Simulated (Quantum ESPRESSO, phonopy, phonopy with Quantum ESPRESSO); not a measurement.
```xyz
2
Lattice="0.000 2.896 2.896 2.896 0.000 2.896 2.896 2.896 0.000" Properties=species:S:1:pos:R:3 pbc="T T T" subject="CaSe (Fm-3m): a volume series of phonon spectra" method="DFT LDA, scalar-relativistic, plane waves, GBRV ultrasoft pseudopotentials" program="Quantum ESPRESSO 7.5, phonopy with Quantum ESPRESSO 4.10.0 / 7.5 and phonopy 4.10.0" settings_of_one_run="cutoff 40 Ry, 6×6×6 k-mesh, fixed occupations, 2×2×2 supercell, supercell k mesh 3×3×3, displacement 0.02 Å" notes="The database entry behind the starting cell differs from later determinations by our own check (0.1 to 0.3 % short, probably kX units)." volume_expansion_coefficient_at_300_k="43.53 1e-6/K" isothermal_bulk_modulus_at_300_k="54.07 GPa" c_p_at_300_k="24.22 J/mol-atom/K" grueneisen_parameter_at_300_k="1.472" mean_mode_grueneisen_parameter_at_300_k="1.44"
Ca    0.000    0.000    0.000
Se    2.896    2.896    2.896
```

Measured cost of this study's runs, whether or not they are used above (LDA, CaSe, cutoff 40 Ry), on shared hosts:

| program | run | atoms | k-mesh | supercell | hardware | runs | wall time |
| --- | --- | --- | --- | --- | --- | --- | --- |
| Quantum ESPRESSO's pw.x | SCF | 2 | 6×6×6 | – | 8 MPI ranks of Arm Neoverse V1 | 7 | 1.9 to 2.7 s each |
| Quantum ESPRESSO's pw.x | cell relaxation | 2 | 6×6×6 | – | 8 MPI ranks of Arm Neoverse V1 | 1 | 8 s |
| Quantum ESPRESSO's ph.x | phonons by linear response | 2 | 6×6×6 | – | 8 MPI ranks of Arm Neoverse V1 | 6 | 29 to 33 s each |
| Quantum ESPRESSO's pw.x | SCF | 16 in the unit cell | 3×3×3 | 2×2×2 | 4 MPI ranks of Arm Neoverse V1 | 7 | 1.7 to 2 min each |

Each time is that of one step. Some steps read the files of earlier runs, which need not all be listed here.

[Logs are printed without paths, hosts, clocks, repeated set-up lines and the standing remarks that a program may print on its own settings, such as how far it seeks lower states.]

[Hosts, paths, dates, database ids (printed as entryN), source tags and the programs' standing remarks are cut or masked in the printed files.]

[A step with changed settings may run another functional than the one named; its input shows which.]

[Pressures of single members of a volume series are the stress at the run's cutoff; with an incomplete basis they can lie off −dE/dV of the same runs, and they are not shown converged.]
